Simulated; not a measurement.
# Charge state 0 of Lu_Zn in ZnO (P6_3mc), part 2 of 2

Wanted: the geometry of Lu_Zn at charge 0 in ZnO (P6_3mc), and the states that it brings. We take a cell of 72 host atoms with 1 Zn taken out and 1 Lu put in.

Plane-wave PAW DFT, r2SCAN; relaxation and single points of a defect supercell.

So far: Starting point; Relaxation, r2SCAN.

### 3. Levels and charges at this geometry

Level of this step: plane-wave PAW DFT, r2SCAN; single point of a neutral defect supercell on the structure relaxed with r2SCAN; PAW set soft_1.

The relaxed structure is kept and the sampling changed to a 2×2×2 shifted mesh. This run also reports how far each state near the gap is spread, and the spin density at the nuclei.

The sampling is now a 2×2×2 shifted mesh.

Contents of q0_M1.point/input.yaml:

```yaml
crystal:
  checkpoint: "../q0_M1.relax.run"
  host: checkpoint
basis:
  ecutwfc: 500
  xc_grid: 2
hamiltonian:
  xc: r2scan
  pseudopotentials: { kind: paw, paw: { folder: soft_1 } }
kpoints:
  mp_grid: { grid: [2, 2, 2], shift: [0.5, 0.5, 0.5] }
magnetization:
  spin_polarized: true
  initial_magnetization: 1
  spin_locking: { lock_magnetization: hard }
scf:
  occupations: { method: fermi_dirac, width: 0.01 }
  max_iter: 100
output:
  forces: true
  eigenvalues: true
  charged_corrections:
    epsilon: [5.3, 5.3, 5.34]
    static_epsilon: [10.07, 10.07, 10.93]
    defect_position: [0.444444, 0.555556, 0.500209]
  eigenstates: { localisation: true }
  populations: true
  efg: {}
  band_densities: [{ bands: [v1, v1] }, { bands: [c1, c1] }]
  write_density: true
  write_potential: true
  volumetric_format: npy
checkpoint:
  read: "../q0_M1.relax.run"
  write: "../q0_M1.point.run"
  compress: false
  write_wavefunctions: false
  write_every: 100000
```

Command:

```bash
$ dft run input.yaml --threads 4 --pin off --max-ram 15073MiB --backend cpu --events-out ev --progress --plain --runs-dir out
```

Numbers of over 12 decimals in the logs are rounded to 6 here.

Output:

```text
[...]
crystal.checkpoint: the structure is that of <dir>, a `relax` run, at its step 5: its result, under r2scan at a charge of 0 e; 72 atoms read, 0 with a starting moment; crystal.structure_sha256 for this input is
Lu: projections on atomic orbitals take those of the free atom [Kr 4d10] 4f14 5s2 5p6 5d1 6s2, of charge +0.00 (hamiltonian.pseudopotentials.projection_atoms); the dataset's partial waves leave at most 4.6e-5 of an orbital's norm unspanned inside its sphere
Lu: output.efg is read without spin–orbit coupling, which moves field gradients at and beside such atoms by some per cent and up to a factor of two; PAW files take it under magnetization.noncollinear and magnetization.spin_orbit
[...]
Crystal: 72 atoms, lattice volume = 850.248 Å³
Basis set: ecut = 500 eV, 21561 PW (Γ), exchange–correlation on 144×144×160 points (8 copies of the dense FFT grid, shifted against one another)
Bands: 403, of which v1, the nominal top of the filled ones, is band 331 counted from 1 (330 counted from 0)
Symmetry: 1 space group operations
[...]
k-points: 4 of 8 (time reversal used)
[...]
Stability of the state it starts from, as read at its close in the collinear treatment: not read, because the mixer in use, unlike msr1, does not test its closes by its own steps (another_mixer); its run was given moments
Starting moments: Σ|m| = 1 μB on 72 of 72 sites; this step starts from the density that it was given
[...]
SCF iter   9: F=-151639.474684 eV  HF=-151639.474684 eV  |F-HF|=1.57e-9  |Δ(HF+E_count)|=   1.08e-8  Δρ=1.38e-6 (↑1.37e-6 ↓1.38e-6)  dr2=4.11e-8  dr2_τ=5.31e-10  dr2_m=3.78e-10  M=1.000 μB ∫|m|=1.026 μB  ethr=1.51e-11  ⟨swp⟩=10.2  Hψ=23535  notcnv=0
SCF 1 converged in 9 iterations: F = -151639.474684 eV  dr2 = 4.11e-8
[...]
this state was not tested for a lower state beside it, because the mixer in use, unlike msr1, does not test its closes by its own steps (another_mixer; see scf.mixing.algorithm and scf.lower_state_search)
SCF converged after 9 iterations
Magnetization: 1.0000 μB (331.0000 up, 330.0000 down)
Absolute magnetization: 1.0390 μB (∫|ρ↑−ρ↓|, with the PAW one-centre terms)
[...]
Per-site moments (μB) at R_I (Å): [(0.0019402, 0.809182), (0.0019068, 0.809867), (0.010564, 0.810052), [... 69 left out ...]
Free energy (F): -151639.474684 eV
[...]
Internal energy: -151639.474684 eV  (E = F + TS)
E sigma→0 (E₀):  -151639.474684 eV
Fermi energy:    9.553452 (↑ 10.206894, ↓ 8.226002) eV
[...]
--- Forces (eV/Å), atoms counted from 1 ---
  atom   1  Zn    -0.00973337     0.00631950     0.00455496
  atom   2  Zn     0.01003011    -0.00525023     0.00689901
  [... 8 atoms left out ...]
  atom  11  O      0.01439102    -0.01303460     0.00570411
  [... 1 atom left out ...]
  atom  13  Zn    -0.00902000     0.00276291     0.00999048
  [... 16 atoms left out ...]
  atom  30  Zn     0.01433005    -0.00221124     0.00778058
  [... 4 atoms left out ...]
  atom  35  O     -0.01071120    -0.00770063    -0.01248521
  atom  36  O      0.00444894     0.00043937     0.00191808
  atom  37  Zn    -0.00510125     0.00110296     0.00870911
  atom  38  Lu    -0.00545088     0.02416630    -0.03375058
  [... 1 atom left out ...]
  atom  40  O      0.00525356     0.00347253     0.00348665
  [... 2 atoms left out ...]
  atom  43  O      0.01067417    -0.00403111     0.01532254
  [... 1 atom left out ...]
  atom  45  Zn    -0.00817823     0.00497008     0.00986085
  [... 27 atoms left out ...]
  max |Σ_I F_I| component: 1.93e-2 eV/Å
--- PAW observables at the nuclei: V_zz in 10²¹ V/m², potentials from the cell's mean, atoms counted from 1 ---
  [... 20 lines on atoms farther from the defect left out ...]
  atom  11  O  V_zz =    -4.441172   η = 0.1472   by run symmetry: allowed
            electrostatic potential = -624.177822 V   contact ρ = 2155.621396 e/Å³   contact ρ_s (e/Å³): all electrons +0.361582, valence +0.355313
  [... 2 lines on atoms farther from the defect left out ...]
  atom  13  Zn V_zz =    +2.219151   η = 0.3945   by run symmetry: allowed
[...]
atom  30  Zn V_zz =    +2.111045   η = 0.7120   by run symmetry: allowed
[...]
atom  35  O  V_zz =    -4.391076   η = 0.1386   by run symmetry: allowed
[...]
atom  36  O  V_zz =    +0.120265   η = 0.9625   by run symmetry: allowed
[...]
atom  37  Zn V_zz =    +2.308559   η = 0.3442   by run symmetry: allowed
[...]
atom  38  Lu V_zz =    +4.167101   η = 0.1605   by run symmetry: allowed
[...]
atom  40  O  V_zz =    -4.082681   η = 0.0246   by run symmetry: allowed
[...]
atom  43  O  V_zz =    -4.410015   η = 0.1471   by run symmetry: allowed
[...]
atom  45  Zn V_zz =    +2.225880   η = 0.3876   by run symmetry: allowed
[...]
--- Band table (eV; the first three rows and the last of 8) ---
[...]
[... further k-points left out ...]
--- Löwdin populations: 72 sites ---
  site symbol       q [e]    m [muB]
     0     Zn     10.5282     0.0160
     1     Zn     10.5314     0.0156
  [... 8 atoms left out ...]
    10      O      7.0967     0.0084
  [... 1 atom left out ...]
    12     Zn     10.5255     0.0172
  [... 16 atoms left out ...]
    29     Zn     10.5215     0.0157
  [... 4 atoms left out ...]
    34      O      7.0969     0.0084
    35      O      7.2890     0.0111
    36     Zn     10.5251     0.0168
    37     Lu     24.1763     0.0288
  [... 1 atom left out ...]
    39      O      7.0998     0.0097
  [... 2 atoms left out ...]
    42      O      7.0966     0.0084
  [... 1 atom left out ...]
    44     Zn     10.5257     0.0172
  [... 27 atoms left out ...]
  spilling = 0.008809 (of n_electrons = 661.000000)
--- Band densities, each state counted as filled ---
  window                                       electrons  max residual (eV)  cut levels
  bands: [v1, v1]                    1.000000 + 1.000000             1.9e-4           0
  bands: [c1, c1]                    1.000000 + 1.000000             2.0e-4           0
```

Wall time 7.5 min (4 threads of Arm Neoverse V2, shared host); peak memory 8.4 GiB; 29 min of CPU time.

Under r2SCAN at a 2×2×2 shifted mesh the largest force component on this structure is 0.03 eV/Å.

From eigenstates.tsv, first k-point; energies on the run's zero. The participation number counts the atoms that a state is spread over, of 72; bands count from 0.

```tsv
spin	band	energy (eV)	occupation	participation	largest share on	share
down	324	6.759	1.00	51.0	O4	0.04
down	325	6.822	1.00	54.7	O15	0.04
down	326	6.835	1.00	50.3	O63	0.03
down	327	6.843	1.00	52.9	O44	0.04
down	328	6.976	1.00	55.7	O51	0.03
down	329	7.052	1.00	52.6	O55	0.04
down	330	9.872	0.00	71.0	O48	0.02
down	331	10.743	0.00	59.1	Zn22	0.03
down	332	10.762	0.00	59.3	Zn13	0.02
down	333	11.037	0.00	70.1	O64	0.02
down	334	11.658	0.00	57.1	O3	0.03
up	325	6.804	1.00	54.8	O15	0.04
up	326	6.818	1.00	49.8	O63	0.03
up	327	6.825	1.00	52.8	O44	0.04
up	328	6.959	1.00	55.8	O51	0.03
up	329	7.035	1.00	52.7	O55	0.04
up	330	9.830	1.00	71.0	O48	0.02
up	331	10.701	0.00	59.0	Zn22	0.03
up	332	10.722	0.00	59.3	Zn13	0.02
up	333	10.997	0.00	70.1	O64	0.02
up	334	11.617	0.00	57.0	O3	0.03
up	335	11.646	0.00	57.7	O52	0.03
```

Löwdin populations of the atoms near the centre, and their excess over far atoms of the same element, which can also hold differences between inequivalent host sites (the log counts sites from 0):

```tsv
atom	distance from the centre (Å)	electrons	excess
Lu38	0.04	24.176	-
O40	2.05	7.100	-0.219
O43	2.09	7.097	-0.222
O35	2.09	7.097	-0.222
O11	2.09	7.097	-0.222
O36	3.11	7.289	-0.030
Zn13	3.29	10.525	-0.007
Zn37	3.29	10.525	-0.007
```

The atoms' spheres hold 0.43 of the 1 μB, none over 0.02 μB.

Contact couplings A = (2/3) μ0 ge μB gN μN ρs / (2S h), for each element's most abundant magnetic isotope:

```tsv
atom	isotope	distance from the centre (Å)	contact spin density (e/Å³)	A (MHz)
Lu38	175Lu	0.04	1.93	146.0
O19	17O	3.78	0.504	-45.3
O3	17O	3.77	0.500	-44.9
O67	17O	3.78	0.499	-44.8
O72	17O	3.79	0.497	-44.6
O8	17O	3.78	0.497	-44.6
O48	17O	3.79	0.496	-44.6
O16	17O	3.79	0.496	-44.6
O24	17O	5.93	0.491	-44.1
O32	17O	3.78	0.488	-43.9
```

Spin density in the ac plane at fractional y = 0.556, through the centre, with atoms of Zn and O and Lu within 0.45 Å of it.

Ten even steps from '0' (-0.18 × 1e-2 e/Å³) to '9' (2.01 × 1e-2 e/Å³), each cell a mean:
```
110001000110001000010001000
011111000011111000011111000
111111100111111100111111000
111111111111111111111111111
111111111110001111111011111
101111111101210111101101111
015730111016831111015731111
017941111014521111027941111
112210111101110111012210111
110011111110001111110011111
110011111100001111111011111
100001111101210111110001111
100001100001110000110001000
011111000000001000011111000
111111101111111110111111100
111111111111111111111111111
110011111110001111110011111
101101111101210111101101111
015630111016831111014631111
026941111016831111016941111
012210111101110111012210111
110011111111011111110011111
110011111111011111111011111
110001111110001111110001111
```
Columns run along a (9.7 Å), rows up along c (10.4 Å). Atoms in or near the plane, at fractional coordinates: Zn at (0.11, 0.00), O at (0.11, 0.19), Zn at (0.11, 0.50), O at (0.11, 0.69), Zn at (0.44, 0.01), O at (0.44, 0.20), Lu at (0.44, 0.50), O at (0.44, 0.70), Zn at (0.78, 0.00), O at (0.78, 0.19), Zn at (0.78, 0.50), O at (0.78, 0.69).

Valence density in the ac plane at fractional y = 0.556, through the centre, with atoms of Zn and O and Lu within 0.45 Å of it. It is the smooth field of the valence electrons, not physical close to the nuclei.

Values in e/Å³, 13 rows by 16 columns, each cell a mean:
```
 0  6  4  0  0  0  2  5  1  0  0  1  7  2  0  0
 0  0  0  0  0  0  0  0  0  0  0  0  0  0  0  0
 0  0  0  0  0  0  0  0  0  0  0  0  0  0  0  0
 1  4  3  1  0  0  3  5  1  0  0  1  4  2  0  0
 0  3  2  0  0  0  2  3  1  0  0  1  3  1  0  0
 0  3  2  0  0  0  2  5  1  0  0  0  3  1  0  0
 1 16  8  0  0  1 12 26  4  0  0  1 18  6  0  0
 0  1  0  0  0  0  1  3  1  0  0  0  1  0  0  0
 0  0  0  0  0  0  0  0  0  0  0  0  0  0  0  0
 0  1  1  0  0  0  1  2  1  0  0  0  1  1  0  0
 1  5  4  1  0  0  3  5  1  0  0  1  6  2  0  0
 0  1  1  0  0  0  1  1  0  0  0  0  1  1  0  0
 1 11  8  0  0  0  6 16  1  0  0  1 15  4  0  0
```
Columns run along a (9.7 Å), rows up along c (10.4 Å). Atoms in or near the plane, at fractional coordinates: Zn at (0.11, 0.00), O at (0.11, 0.19), Zn at (0.11, 0.50), O at (0.11, 0.69), Zn at (0.44, 0.01), O at (0.44, 0.20), Lu at (0.44, 0.50), O at (0.44, 0.70), Zn at (0.78, 0.00), O at (0.78, 0.19), Zn at (0.78, 0.50), O at (0.78, 0.69).

Electrostatic potential energy in the ac plane at fractional y = 0.556, through the centre, with atoms of Zn and O and Lu within 0.45 Å of it. With pseudopotentials it is smooth inside the atoms' cores, unlike the true potential.

Ten even steps from '0' (-55 eV) to '9' (12 eV), each cell a mean:
```
841027999951137999851026999
986579999987679999986579999
999999999999999999999999999
999999999999999999999999999
999999999999999999999999999
998899888998789988998899988
974359989973358989974359988
973249999973358999973259999
996679999997689999996689999
998899999987788999998889999
853258999852137899973247999
730027999720004899850015999
841037999730005899951026999
986579999864357999986568999
999999999988889999999999999
999999999999999999999999999
999999999999999999999999999
998899988997689988998899988
974359989973358988984359988
963249999973359999973248999
996679999997789999996579999
998899999997789999998889999
963358999962247999973248999
830016999840016999840016999
```
Columns run along a (9.7 Å; values clipped at the 3rd and 97th percentile), rows up along c (10.4 Å). Atoms in or near the plane, at fractional coordinates: Zn at (0.11, 0.00), O at (0.11, 0.19), Zn at (0.11, 0.50), O at (0.11, 0.69), Zn at (0.44, 0.01), O at (0.44, 0.20), Lu at (0.44, 0.50), O at (0.44, 0.70), Zn at (0.78, 0.00), O at (0.78, 0.19), Zn at (0.78, 0.50), O at (0.78, 0.69).

From the caveats of place-levels on the r2SCAN run of this state at a 2×2×2 shifted mesh, each cut to its opening words:

- charge 0 (1 μB): a band-filling correction moves a carrier to the host's band edge, which changes its energy by -0.862 eV
- charge 0 (1 μB): its alignment with the host at atomic sites is doubtful: the mean over the far sites moves by -0.0535 eV from their farther parts to their nearer, more than [...]
- charge 0 (1 μB): its displacements don't fall off away from the defect: farther atoms stand 0.018 Å off the host's places
- charge 0 (1 μB): its moments are held at its close (magnetization.spin_locking), by a field of 0.276 eV a Bohr magneton, and its energy and levels are of the state that this [...]
- charge 0 (1 μB): flagged: stability check not made

### 4. Results

- charge: 0
- total moment: 1.00 μB, locked in the input
- energy gained in the first finished relaxation of this state as set up: 1.74 eV, from the randomly displaced start
- largest displacement from the ideal sites: 0.12 Å
- neighbours of Lu38: O 2.08, O 2.08, O 2.08, O 2.10, O 3.07, Zn 3.26, Zn 3.26, Zn 3.27, Zn 3.29, Zn 3.30, Zn 3.30, Zn 3.30, Zn 3.30, Zn 3.30 Å
- move of Lu38 off its site: 0.05 Å
- states at the filling edge: highest filled above lowest empty

At charge 0 the cell relaxes by 1.74 eV from its start (a figure that depends in part on that start) in its first finished relaxation; after the last one (r2SCAN) atoms stand up to 0.12 Å from the ideal sites. place-levels (r2SCAN) holds charge 0 at 1 μB, and puts (+1/0) at 1.25 eV (with band filling) and (0/−1) at 1.26 eV (with band filling) above the valence top, with a gap of 1.23 eV. The energy fell by 1.739 eV from the randomly displaced start; against the sites as typed, O35 ends farthest off, by 0.12 Å, once the mean shift is taken out. Under r2SCAN at a 2×2×2 shifted mesh, the highest filled level lies above the lowest empty one, over k-points or spin channels, under a smearing of 0.01 eV. Under r2SCAN at a 2×2×2 shifted mesh, the place-levels run that reads this state adds a band-filling term of -0.86 eV, which it does where it finds carriers beyond a band edge of the host. Under r2SCAN the spin or a carrier reads as spread out; as far as it is, those hyperfine couplings shrink as the cell grows and aren't those of a centre alone. What this leaves open: r2SCAN makes the gap too small and tends to spread out bound carriers; spin–orbit coupling, which can matter with heavy atoms, is left out.

[Logs are printed without paths, hosts, clocks, repeated set-up lines and the standing remarks that a program may print on its own settings, such as how far it seeks lower states.]

[Hosts, paths, dates, database ids (printed as entryN), source tags and the programs' standing remarks are cut or masked in the printed files.]

[A defect's name tells the site on which it was built; relaxed atoms can leave that site.]

[For some hosts the program warned that the k-mesh of the response run may be too coarse for force constants and the static dielectric constant; such warnings are not shown here.]
